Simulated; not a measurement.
**Nb_Mg in MgF2 (P4_2/mnm), charge −1**

Aim: the structure, spin and electronic states of Nb_Mg in MgF2 (P4_2/mnm) with charge −1. The model is a cell of 72 host atoms with 1 Mg taken out and 1 Nb put in.

Program: an electronic-structure code. Level of theory: plane-wave PAW DFT, PBEsol; relaxation and single points of a defect supercell at fixed charge in a uniform background. Results are calculated unless marked as measured.

## Step 1: The structure

The cell holds 72 atoms: 23 Mg, 48 F and 1 Nb. Cell: a = 9.279 Å, b = 9.279 Å, c = 9.191 Å, α = 90.0°, β = 90.0°, γ = 90.0°. It derives from MgF2 (space group P4_2/mnm). Nearest the centre at fractional (0.500, 0.500, 0.667): Nb68 at 0.00 Å, F15 at 1.99 Å, F71 at 1.99 Å, F28 at 2.00 Å, F54 at 2.00 Å, F34 at 2.00 Å, F48 at 2.00 Å, Mg62 at 3.06 Å. The cell carries charge −1.

Screening for the image-charge correction: ε∞ = (2.03, 2.03, 2.06), ε0 = (5.73, 5.73, 4.84), from a response run on this crystal (DFPT, PBEsol) at that run's own cell.

The cell's shortest repeat is 9.2 Å.

The total moment is held at 2 μB.

## Step 2: Relaxation, PBEsol

Random displacements of about 0.05 Å break the site symmetry at the start, so that the relaxation can reach a distorted minimum if there is one. Forces are taken at one point at (¼, ¼, ¼). The cell holds 1 electron more than the neutral one, with a uniform background that keeps it neutral on the whole. The moment is locked at 2 μB to get this spin state; other moments, where tried, are runs of their own.

qm1_M2.relax/input.yaml reads:

```yaml
crystal:
  lattice:
    - [9.27873723, 0.0, 0.0]
    - [0.0, 9.27873723, 0.0]
    - [0.0, 0.0, 9.19092355]
  atoms:
    - { symbol: Mg, position: [0.25, 0.25, 0.16666667] }
    - { symbol: Mg, position: [0.0, 0.0, 0.0] }
    - { symbol: F, position: [0.34826869, 0.34826869, 0.0] }
    - { symbol: F, position: [0.40173131, 0.09826869, 0.16666667] }
    - { symbol: F, position: [0.15173131, 0.15173131, 0.0] }
    - { symbol: F, position: [0.09826869, 0.40173131, 0.16666667] }
    - { symbol: Mg, position: [0.25, 0.25, 0.5] }
    - { symbol: Mg, position: [0.0, 0.0, 0.33333333] }
    - { symbol: F, position: [0.34826869, 0.34826869, 0.33333333] }
    - { symbol: F, position: [0.40173131, 0.09826869, 0.5] }
    - { symbol: F, position: [0.15173131, 0.15173131, 0.33333333] }
    - { symbol: F, position: [0.09826869, 0.40173131, 0.5] }
    - { symbol: Mg, position: [0.25, 0.25, 0.83333333] }
    - { symbol: Mg, position: [0.0, 0.0, 0.66666667] }
    - { symbol: F, position: [0.34826869, 0.34826869, 0.66666667] }
    - { symbol: F, position: [0.40173131, 0.09826869, 0.83333333] }
    - { symbol: F, position: [0.15173131, 0.15173131, 0.66666667] }
    - { symbol: F, position: [0.09826869, 0.40173131, 0.83333333] }
    - { symbol: Mg, position: [0.25, 0.75, 0.16666667] }
    - { symbol: Mg, position: [0.0, 0.5, 0.0] }
    - { symbol: F, position: [0.34826869, 0.84826869, 0.0] }
    - { symbol: F, position: [0.40173131, 0.59826869, 0.16666667] }
    - { symbol: F, position: [0.15173131, 0.65173131, 0.0] }
    - { symbol: F, position: [0.09826869, 0.90173131, 0.16666667] }
    - { symbol: Mg, position: [0.25, 0.75, 0.5] }
    - { symbol: Mg, position: [0.0, 0.5, 0.33333333] }
    - { symbol: F, position: [0.34826869, 0.84826869, 0.33333333] }
    - { symbol: F, position: [0.40173131, 0.59826869, 0.5] }
    - { symbol: F, position: [0.15173131, 0.65173131, 0.33333333] }
    - { symbol: F, position: [0.09826869, 0.90173131, 0.5] }
    - { symbol: Mg, position: [0.25, 0.75, 0.83333333] }
    - { symbol: Mg, position: [0.0, 0.5, 0.66666667] }
    - { symbol: F, position: [0.34826869, 0.84826869, 0.66666667] }
    - { symbol: F, position: [0.40173131, 0.59826869, 0.83333333] }
    - { symbol: F, position: [0.15173131, 0.65173131, 0.66666667] }
    - { symbol: F, position: [0.09826869, 0.90173131, 0.83333333] }
    - { symbol: Mg, position: [0.75, 0.25, 0.16666667] }
    - { symbol: Mg, position: [0.5, 0.0, 0.0] }
    - { symbol: F, position: [0.84826869, 0.34826869, 0.0] }
    - { symbol: F, position: [0.90173131, 0.09826869, 0.16666667] }
    - { symbol: F, position: [0.65173131, 0.15173131, 0.0] }
    - { symbol: F, position: [0.59826869, 0.40173131, 0.16666667] }
    - { symbol: Mg, position: [0.75, 0.25, 0.5] }
    - { symbol: Mg, position: [0.5, 0.0, 0.33333333] }
    - { symbol: F, position: [0.84826869, 0.34826869, 0.33333333] }
    - { symbol: F, position: [0.90173131, 0.09826869, 0.5] }
    - { symbol: F, position: [0.65173131, 0.15173131, 0.33333333] }
    - { symbol: F, position: [0.59826869, 0.40173131, 0.5] }
    - { symbol: Mg, position: [0.75, 0.25, 0.83333333] }
    - { symbol: Mg, position: [0.5, 0.0, 0.66666667] }
    - { symbol: F, position: [0.84826869, 0.34826869, 0.66666667] }
    - { symbol: F, position: [0.90173131, 0.09826869, 0.83333333] }
    - { symbol: F, position: [0.65173131, 0.15173131, 0.66666667] }
    - { symbol: F, position: [0.59826869, 0.40173131, 0.83333333] }
    - { symbol: Mg, position: [0.75, 0.75, 0.16666667] }
    - { symbol: Mg, position: [0.5, 0.5, 0.0] }
    - { symbol: F, position: [0.84826869, 0.84826869, 0.0] }
    - { symbol: F, position: [0.90173131, 0.59826869, 0.16666667] }
    - { symbol: F, position: [0.65173131, 0.65173131, 0.0] }
    - { symbol: F, position: [0.59826869, 0.90173131, 0.16666667] }
    - { symbol: Mg, position: [0.75, 0.75, 0.5] }
    - { symbol: Mg, position: [0.5, 0.5, 0.33333333] }
    - { symbol: F, position: [0.84826869, 0.84826869, 0.33333333] }
    - { symbol: F, position: [0.90173131, 0.59826869, 0.5] }
    - { symbol: F, position: [0.65173131, 0.65173131, 0.33333333] }
    - { symbol: F, position: [0.59826869, 0.90173131, 0.5] }
    - { symbol: Mg, position: [0.75, 0.75, 0.83333333] }
    - { symbol: Nb, position: [0.5, 0.5, 0.66666667], spin: 2.0 }
    - { symbol: F, position: [0.84826869, 0.84826869, 0.66666667] }
    - { symbol: F, position: [0.90173131, 0.59826869, 0.83333333] }
    - { symbol: F, position: [0.65173131, 0.65173131, 0.66666667] }
    - { symbol: F, position: [0.59826869, 0.90173131, 0.83333333] }
  host:
    repeats: [2, 2, 3]
    atoms:
      - { symbol: Mg, position: [0.5, 0.5, 0.5] }
      - { symbol: Mg, position: [0.0, 0.0, 0.0] }
      - { symbol: F, position: [0.69653738, 0.69653738, 0.0] }
      - { symbol: F, position: [0.80346262, 0.19653738, 0.5] }
      - { symbol: F, position: [0.30346262, 0.30346262, 0.0] }
      - { symbol: F, position: [0.19653738, 0.80346262, 0.5] }
total_charge: -1
basis:
  ecutwfc: 420
  xc_grid: 2
hamiltonian:
  xc: pbesol
  pseudopotentials: { kind: paw, paw: { folder: soft_1 }, xc_functional: pbe }
kpoints:
  mp_grid: { grid: [1, 1, 1], shift: [0.25, 0.25, 0.25] }
magnetization:
  spin_polarized: true
  initial_magnetization: 2
  spin_locking: { lock_magnetization: hard }
scf:
  occupations: { method: fixed }
  max_iter: 100
output:
  forces: true
  charged_corrections:
    epsilon: [2.03, 2.03, 2.06]
    static_epsilon: [5.73, 5.73, 4.84]
    defect_position: [0.5, 0.5, 0.666667]
relax:
  f_tol: 0.02
  max_steps: 80
  random_displacement: { amplitude: 0.05, seed: 8297 }
checkpoint:
  write: "../qm1_M2.relax.run"
  compress: false
  write_wavefunctions: true
  write_every: 100000
```

On the command line:

```bash
dft run input.yaml --threads 4 --pin off --max-ram 15073MiB --backend cpu --events-out ev --progress --plain --runs-dir out
```

Numbers of over 12 decimals in the logs are rounded to 6 here.

The program printed:

```text
[... repeated set-up lines and file paths are left out, and long positions are rounded to six places ...]
Engine: dft, x86_64-unknown-linux-gnu
Pseudopotentials: kind: paw
Pseudopotential: Mg, paw, valence charge 10, recommended cutoff 420 eV (normal), soft_1/Mg.paw
Pseudopotential: F, paw, valence charge 7, recommended cutoff 420 eV (normal), soft_1/F.paw
Pseudopotential: Nb, paw, valence charge 13, recommended cutoff 420 eV (normal), soft_1/Nb.paw
Functional definition: PBEsol
  exchange = pbesol_x
  correlation = pbesol_c
Crystal: 72 atoms, lattice volume = 791.292 Å³
Basis set: ecut = 420 eV, 15483 PW (Γ), exchange–correlation on 128×128×128 points (8 copies of the dense FFT grid, shifted against one another)
Bands: 363, of which v1, the nominal top of the filled ones, is band 290 counted from 1 (289 counted from 0)
Symmetry: 1 space group operations
k-points: 1
Non-local potential: Mg, projectors of the file, l = 0: 3, l = 1: 2, l = 2: 1
Non-local potential: F, projectors of the file, l = 0: 2, l = 1: 2, l = 2: 1
Non-local potential: Nb, projectors of the file, l = 0: 3, l = 1: 2, l = 2: 2, l = 3: 1
PAW form: soft (Blöchl's): semilocal exchange-correlation on the pseudo side does not see the compensation charge
PAW frozen core: Mg, regenerated for the run's functional, and the local potential with it (the file was generated under x = pbe(κ = 0.804, μ = 0.219515), c = pbe(β = 0.066725))
PAW frozen core: F, regenerated for the run's functional, and the local potential with it (the file was generated under x = pbe(κ = 0.804, μ = 0.219515), c = pbe(β = 0.066725))
PAW frozen core: Nb, regenerated for the run's functional, and the local potential with it (the file was generated under x = pbe(κ = 0.804, μ = 0.219515), c = pbe(β = 0.066725))
PAW one-centre angular grid: Mg, 110 points (default); XC on 64 Gauss nodes
PAW one-centre angular grid: F, 110 points (default); XC on 64 Gauss nodes
PAW one-centre angular grid: Nb, 590 points (default); XC on 64 Gauss nodes
Initial density: superposition of atomic densities (chi_scale 0.1, normalization cell, long waves kept (reshape's long-wave potential 0.21 eV rms))
Starting moments: Σ|m| = 2 μB on 1 of 72 sites
Initial wavefunctions: pseudopotential atomic-orbital guess
Functional: x = pbesol(κ = 0.804, μ = 0.123457), c = pbesol(β = 0.046)
SCF iter   1: F=—  HF=-87026.524502 eV  |F-HF|=—  |Δ(HF+E_count)|=         —  Δρ=6.44e-2 (↑6.16e-2 ↓6.44e-2)  dr2=1.05e2  dr2_m=4.83e-1  M=2.000 μB ∫|m|=2.080 μB  β_m=0.30  ethr=3.10e-3  ⟨swp⟩=4.5  Hψ=2445  notcnv=0  defer=140
preconditioner: auto → Resta (q_TF=auto, 2.591 Å⁻¹)  ε∞=3.1  [insulator: Δε(μ)=0.406 eV  Ē_g=17.977 eV  n_scr=250 (ndim 8)  ℏωp=26.0 eV  f_vac=0.003  ε∞_Penn≈3.1]
spin=Collinear: Resta preconditioning applied to the charge; magnetization (m = ρ↑ − ρ↓) channel mixes plain (no charge-response kernel on spin).
SCF iter   2: F=—  HF=-87003.285847 eV  |F-HF|=—  |Δ(HF+E_count)|=    2.32e1  Δρ=3.38e-2 (↑3.38e-2 ↓3.29e-2)  dr2=2.69e1  dr2_m=3.25e-1  M=2.000 μB ∫|m|=3.598 μB  β_m=0.42  ethr=3.10e-3  ⟨swp⟩=3.0  Hψ=1325  notcnv=0  defer=136
SCF iter   3: F=—  HF=-86997.347696 eV  |F-HF|=—  |Δ(HF+E_count)|=    5.94e0  Δρ=1.81e-2 (↑1.81e-2 ↓1.40e-2)  dr2=8.15e0  dr2_m=3.36e-1  M=2.000 μB ∫|m|=2.111 μB  β_m=0.66  ethr=3.10e-3  ⟨swp⟩=2.0  Hψ=1321  notcnv=0  defer=136
SCF iter   4: F=—  HF=-86998.937780 eV  |F-HF|=—  |Δ(HF+E_count)|=    1.59e0  Δρ=1.91e-2 (↑1.91e-2 ↓1.51e-2)  dr2=1.87e1  dr2_m=5.69e-2  M=2.000 μB ∫|m|=2.079 μB  β_m=0.54  ethr=1.41e-3  ⟨swp⟩=3.0  Hψ=1257  notcnv=0  defer=137
SCF iter   5: F=—  HF=-86995.893560 eV  |F-HF|=—  |Δ(HF+E_count)|=    3.04e0  Δρ=1.17e-2 (↑1.17e-2 ↓4.46e-3)  dr2=1.43e0  dr2_m=4.21e-1  M=2.000 μB ∫|m|=3.633 μB  β_m=0.55  ethr=1.41e-3  ⟨swp⟩=2.5  Hψ=1179  notcnv=0  defer=140
SCF iter   6: F=—  HF=-86996.042475 eV  |F-HF|=—  |Δ(HF+E_count)|=   1.49e-1  Δρ=7.54e-3 (↑7.54e-3 ↓1.79e-3)  dr2=8.30e-1  dr2_m=1.29e-1  M=2.000 μB ∫|m|=3.731 μB  β_m=0.77  ethr=2.47e-4  ⟨swp⟩=2.5  Hψ=1176  notcnv=0  defer=142
SCF iter   7: F=—  HF=-86995.945224 eV  |F-HF|=—  |Δ(HF+E_count)|=   9.73e-2  Δρ=2.59e-3 (↑8.16e-4 ↓2.59e-3)  dr2=1.34e-1  dr2_m=1.10e-2  M=2.000 μB ∫|m|=3.767 μB  β_m=0.79  ethr=1.43e-4  ⟨swp⟩=2.0  Hψ=1322  notcnv=0  defer=140
SCF iter   8: F=—  HF=-86995.931438 eV  |F-HF|=—  |Δ(HF+E_count)|=   1.38e-2  Δρ=1.94e-3 (↑1.82e-3 ↓1.94e-3)  dr2=2.06e-2  dr2_m=1.79e-2  M=2.000 μB ∫|m|=3.595 μB  β_m=0.90  ethr=2.31e-5  ⟨swp⟩=3.0  Hψ=1135  notcnv=0  defer=142
SCF iter   9: F=—  HF=-86996.022775 eV  |F-HF|=—  |Δ(HF+E_count)|=   9.13e-2  Δρ=1.32e-2 (↑1.32e-2 ↓5.94e-4)  dr2=2.92e0  dr2_m=3.43e-1  M=2.000 μB ∫|m|=2.220 μB  β_m=0.47  ethr=3.55e-6  ⟨swp⟩=2.5  Hψ=1225  notcnv=0  defer=142  recentre
SCF iter  10: F=—  HF=-86995.976940 eV  |F-HF|=—  |Δ(HF+E_count)|=   4.58e-2  Δρ=2.80e-3 (↑2.80e-3 ↓3.41e-4)  dr2=1.97e-1  dr2_m=1.23e-2  M=2.000 μB ∫|m|=3.739 μB  β_m=0.52  ethr=3.55e-6  ⟨swp⟩=3.0  Hψ=1334  notcnv=0  defer=142
SCF iter  11: F=—  HF=-86995.952787 eV  |F-HF|=—  |Δ(HF+E_count)|=   2.42e-2  Δρ=2.58e-3 (↑2.58e-3 ↓6.46e-4)  dr2=9.01e-2  dr2_m=1.85e-2  M=2.000 μB ∫|m|=3.656 μB  β_m=0.57  ethr=3.55e-6  ⟨swp⟩=2.0  Hψ=1224  notcnv=0  defer=142
SCF iter  12: F=—  HF=-86995.971563 eV  |F-HF|=—  |Δ(HF+E_count)|=   1.88e-2  Δρ=1.15e-2 (↑1.15e-2 ↓6.33e-5)  dr2=2.53e0  dr2_m=2.42e-1  M=2.000 μB ∫|m|=2.209 μB  β_m=0.47  ethr=3.55e-6  ⟨swp⟩=3.0  Hψ=1134  notcnv=0  defer=142  recentre
SCF iter  13: F=—  HF=-86995.954548 eV  |F-HF|=—  |Δ(HF+E_count)|=   1.70e-2  Δρ=1.46e-3 (↑1.46e-3 ↓5.44e-5)  dr2=3.96e-2  dr2_m=3.90e-3  M=2.000 μB ∫|m|=3.611 μB  β_m=0.56  ethr=3.55e-6  ⟨swp⟩=2.0  Hψ=865  notcnv=0  defer=142
SCF iter  14: F=—  HF=-86995.960491 eV  |F-HF|=—  |Δ(HF+E_count)|=   5.94e-3  Δρ=2.96e-3 (↑2.96e-3 ↓1.92e-4)  dr2=1.28e-1  dr2_m=1.57e-2  M=2.000 μB ∫|m|=3.710 μB  β_m=0.49  ethr=3.55e-6  ⟨swp⟩=2.5  Hψ=1132  notcnv=0  defer=142  recentre
SCF iter  15: F=—  HF=-86995.954977 eV  |F-HF|=—  |Δ(HF+E_count)|=   5.51e-3  Δρ=1.68e-3 (↑1.68e-3 ↓2.58e-5)  dr2=5.33e-2  dr2_m=5.11e-3  M=2.000 μB ∫|m|=3.637 μB  β_m=0.44  ethr=3.55e-6  ⟨swp⟩=2.0  Hψ=1131  notcnv=0  defer=142
SCF iter  16: F=—  HF=-86995.958132 eV  |F-HF|=—  |Δ(HF+E_count)|=   3.15e-3  Δρ=9.60e-3 (↑9.60e-3 ↓1.39e-5)  dr2=1.80e0  dr2_m=1.67e-1  M=2.000 μB ∫|m|=2.356 μB  β_m=0.28  ethr=3.55e-6  ⟨swp⟩=2.0  Hψ=688  notcnv=0  defer=141  recentre
SCF iter  17: F=—  HF=-86995.954422 eV  |F-HF|=—  |Δ(HF+E_count)|=   3.71e-3  Δρ=1.40e-3 (↑1.40e-3 ↓2.32e-5)  dr2=2.43e-2  dr2_m=3.53e-3  M=2.000 μB ∫|m|=3.315 μB  β_m=0.19  ethr=3.55e-6  ⟨swp⟩=1.0  Hψ=593  notcnv=0  defer=135
[...]
SCF iter  46: F=-86995.956017 eV  HF=-86995.956306 eV  |F-HF|=2.89e-4  |Δ(HF+E_count)|=   1.17e-6  Δρ=1.69e-4 (↑1.69e-4 ↓7.98e-6)  dr2=3.75e-4  dr2_m=5.05e-5  M=2.000 μB ∫|m|=3.455 μB  β_m=0.09  ethr=2.25e-8  ⟨swp⟩=1.0  Hψ=593  notcnv=0  defer=137  recentre
SCF iter  47: F=-86995.956295 eV  HF=-86995.956305 eV  |F-HF|=9.56e-6  |Δ(HF+E_count)|=   7.93e-7  Δρ=6.49e-5 (↑6.49e-5 ↓4.12e-6)  dr2=2.31e-5  dr2_m=7.74e-6  M=2.000 μB ∫|m|=3.437 μB  β_m=0.36  ethr=2.25e-8  ⟨swp⟩=2.0  Hψ=1127  notcnv=0  defer=137
SCF iter  48: F=-86995.956303 eV  HF=-86995.956305 eV  |F-HF|=1.94e-6  |Δ(HF+E_count)|=   2.50e-7  Δρ=2.54e-5 (↑2.54e-5 ↓2.51e-6)  dr2=4.08e-6  dr2_m=1.20e-6  M=2.000 μB ∫|m|=3.438 μB  β_m=0.57  ethr=1.72e-9  ⟨swp⟩=2.0  Hψ=2108  notcnv=0
SCF iter  49: F=-86995.956305 eV  HF=-86995.956305 eV  |F-HF|=1.71e-7  |Δ(HF+E_count)|=   7.16e-8  Δρ=5.65e-6 (↑5.65e-6 ↓9.84e-7)  dr2=2.84e-7  dr2_m=5.84e-8  M=2.000 μB ∫|m|=3.439 μB  ethr=7.03e-10  ⟨swp⟩=3.5  Hψ=1591  notcnv=0
at 3 of the mixer's solves, the last at iteration 45, it left a direction of its history that read negative out of its fit and stepped the other way along it
SCF 1 converged in 49 iterations: F = -86995.956305 eV  dr2 = 2.84e-7
  greatest PAW one-centre occupation: 1.000 electrons in one spin orbital (limit 2), on the Mg atom at site 18 (counted from 0), in its partial waves of l = 0
relax step   1: F+E_penalty+E_count = -86995.95630511 eV  Δ(F+E_penalty+E_count) = +0.000e0 eV  max|allowed force component| = 3.351e0 eV/Å  Δτ_max = 0.0000 Å  (49 SCF iters, dr2 threshold 1.00e-5 eV, accepted)
[... the SCF cycles and remarks between the steps are left out from here to the last step ...]
relax step   2: F+E_penalty+E_count = -86997.78520008 eV  Δ(F+E_penalty+E_count) = -1.829e0 eV  max|allowed force component| = 1.271e0 eV/Å  Δτ_max = 0.1239 Å  (5 SCF iters, dr2 threshold 1.00e-4 eV, accepted)
relax step   3: F+E_penalty+E_count = -86998.43377163 eV  Δ(F+E_penalty+E_count) = -6.486e-1 eV  max|allowed force component| = 1.341e-1 eV/Å  Δτ_max = 0.1106 Å  (5 SCF iters, dr2 threshold 1.00e-4 eV, accepted)
relax step   4: F+E_penalty+E_count = -86998.44482581 eV  Δ(F+E_penalty+E_count) = -1.105e-2 eV  max|allowed force component| = 1.543e-2 eV/Å  Δτ_max = 0.0156 Å  (6 SCF iters, dr2 threshold 1.12e-6 eV, accepted)
iter 1 solved again at ethr=2.18e-11 eV; its pass at ethr=3.10e-3 eV (dr2=1.26e-7 eV) is discarded
SCF iter   1: F=—  HF=-86998.444826 eV  |F-HF|=—  |Δ(HF+E_count)|=         —  Δρ=1.97e-6 (↑1.94e-6 ↓1.97e-6)  dr2=1.26e-7  dr2_m=6.40e-10  M=2.000 μB ∫|m|=3.758 μB  β_m=0.30  ethr=2.18e-11  ⟨swp⟩=1.0  Hψ=1770  notcnv=0  defer=134
SCF iter   2: F=-86998.444826 eV  HF=-86998.444826 eV  |F-HF|=1.96e-8  |Δ(HF+E_count)|=   1.02e-8  Δρ=1.25e-6 (↑1.23e-6 ↓1.25e-6)  dr2=6.73e-8  dr2_m=3.72e-10  M=2.000 μB ∫|m|=3.758 μB  ethr=1.72e-11  ⟨swp⟩=2.0  Hψ=1635  notcnv=0
SCF 5 converged in 2 iterations: F = -86998.444826 eV  dr2 = 6.73e-8
relax step   5: F+E_penalty+E_count = -86998.44482583 eV  Δ(F+E_penalty+E_count) = -2.154e-8 eV  max|allowed force component| = 1.542e-2 eV/Å  Δτ_max = 0.0000 Å  (2 SCF iters, accepted)
NSCF: frozen V_eff on 1 k-points
the band table was solved once a step of the walk had ended and its energy, with any forces and stress, was formed, with the checks that follow a solve (3035 applications of the Hamiltonian). They found nothing against the state; [...]
SCF converged after 2 iterations
Magnetization: 2.0000 μB (291.0000 up, 289.0000 down)
Absolute magnetization: 3.7687 μB (∫|ρ↑−ρ↓|, with the PAW one-centre terms)
Spin contamination: 0.9020 ħ² per cell (⟨S²⟩ above its minimum at these occupations)
Per-site moments (μB) at R_I (Å): [(-0.00324939, 0.820094), (-0.0031818, 0.815580), (-0.00205299, 0.820364), [... 69 left out ...]
Free energy (F): -86998.444826 eV
Harris-Foulkes:  -86998.444826 eV  (|F-HF|=1.96e-8)
Internal energy: -86998.444826 eV  (E = F + TS)
E sigma→0 (E₀):  -86998.444826 eV
Fermi energy:    9.860969 (↑ 8.736265, ↓ 9.860969) eV
--- Per-component energies (eV) ---
  E_band       = -9614.152074
  E_kinetic    = 11571.243830
  E_local      = -65449.000662  (includes V_loc(G=0)·N_el)
  E_nonlocal   = 8798.204523
  E_hartree    = 22897.250613
  E_xc         = -4454.600363
  E_vxc        = -5741.688198  (∫ρ·V_xc dr)
  E_paw        = -19212.543491  (= ΣΔE_a)
  E_vpaw       = -4587.444815  (= ΣTr[D̂ρ^β])
  E_aug_tail   = 0.029463  (compensation charges beyond the density's cutoff)
  E_ewald      = -41152.608529
  E_core_change = 3.579791  (= ΣΔE_core)
  E_smearing   = -0.000000  (= −TS)
  E_closure    = 0.000000  (closes the sum)
  E_deformation_potential = -13.119406  (in the stress; not in F)
  Σ components = -86998.444826   (vs F -86998.444826, Δ=0.00e0)
--- Forces (eV/Å), atoms counted from 1 ---
  atom   1  Mg    -0.00754560     0.00918063    -0.00653940
  atom   2  Mg    -0.00385588     0.00511966     0.00004968
  [... 12 atoms left out ...]
  atom  15  F     -0.00106500    -0.00269142    -0.00078244
  [... 12 atoms left out ...]
  atom  28  F     -0.00110437     0.00429515     0.01006814
  [... 5 atoms left out ...]
  atom  34  F      0.00022066     0.00284368    -0.01366684
  atom  35  F      0.01046748     0.00310756    -0.00473438
  [... 12 atoms left out ...]
  atom  48  F      0.00144838    -0.00619029     0.00984799
  [... 5 atoms left out ...]
  atom  54  F     -0.00068162    -0.00353286    -0.01050403
  [... 1 atom left out ...]
  atom  56  Mg     0.00802366     0.00969705    -0.00229535
  [... 5 atoms left out ...]
  atom  62  Mg    -0.00576622    -0.00516133    -0.00614278
  [... 5 atoms left out ...]
  atom  68  Nb    -0.00347970     0.00189740     0.00274114
  [... 2 atoms left out ...]
  atom  71  F      0.00094497     0.00393460     0.00196309
  [... 1 atom left out ...]
  max |Σ_I F_I| component: 1.25e-4 eV/Å
--- Charged-cell corrections in eV (Makov–Payne, q = -1.000 e, ε = [5.730, 5.730, 4.840]) ---
  F (periodic)     = -86998.444826  (uncorrected; the corrections below are reported, never added to it)
  E_corr1          = +0.406973  (monopole, q²α_M/2ε̄L, of the cell on which ε is isotropic)
  F Makov-Payne    = -86998.037853  (F + E_corr1; no measured alignment; for a localised charge, not one spread in a band: unchecked)
  no potential alignment in this run, which stands beside a crystal: run the host's input off dft write-host-input, and read the two finished runs by dft place-levels (neither reads a slab, a wire or a sheet, whose cell leaves a vacuum)
--- Band table (eV) ---
  k-point 0 ↑: bands = ["-68.0070", "-68.0005", "-67.9852", "-67.9841", [... 355 left out ...] "18.0151", "18.0247", "18.1149", "18.1821"]
  k-point 0 ↓: bands = ["-68.0111", "-68.0045", "-67.9888", "-67.9877", [... 355 left out ...] "17.9743", "17.9941", "18.0836", "18.1276"]
--- Relaxed structure (5 steps of the walk, 5 accepted, 0 SCFs on fresh bases) ---
  F+E_penalty+E_count = -86998.44482583 eV   max|allowed force component| = 1.542e-2 eV/Å
  atoms:
    - { symbol: Mg, position: [0.250196, 0.250509, 0.166514] }
    - { symbol: Mg, position: [-0.000215, 0.000217, 0.000457] }
    [... 12 atoms left out ...]
    - { symbol: F, position: [0.336299, 0.337347, 0.666780] }
    [... 12 atoms left out ...]
    - { symbol: F, position: [0.397622, 0.603079, 0.479636] }
    [... 5 atoms left out ...]
    - { symbol: F, position: [0.396657, 0.602053, 0.853197] }
    - { symbol: F, position: [0.151189, 0.652744, 0.666398] }
    [... 12 atoms left out ...]
    - { symbol: F, position: [0.603162, 0.398724, 0.479659] }
    [... 5 atoms left out ...]
    - { symbol: F, position: [0.602122, 0.397651, 0.853145] }
    [... 1 atom left out ...]
    - { symbol: Mg, position: [0.499575, 0.500014, 0.006488] }
    [... 5 atoms left out ...]
    - { symbol: Mg, position: [0.500086, 0.500547, 0.326380] }
    [... 5 atoms left out ...]
    - { symbol: Nb, position: [0.499851, 0.500308, 0.666392] }
    [... 2 atoms left out ...]
    - { symbol: F, position: [0.663523, 0.663097, 0.665771] }
    [... 1 atom left out ...]
```

Elapsed: 2.3 min, on 4 threads of Intel Xeon 6975P-C (Granite Rapids), shared host; peak memory 3.2 GiB.

[end of part 1 of 2]

[Logs are printed without paths, hosts, clocks, repeated set-up lines and the standing remarks that a program may print on its own settings, such as how far it seeks lower states.]

[Hosts, paths, dates, database ids (printed as entryN), source tags and the programs' standing remarks are cut or masked in the printed files.]

[A defect's name tells the site on which it was built; relaxed atoms can leave that site.]

[For some hosts the program warned that the k-mesh of the response run may be too coarse for force constants and the static dielectric constant; such warnings are not shown here.]
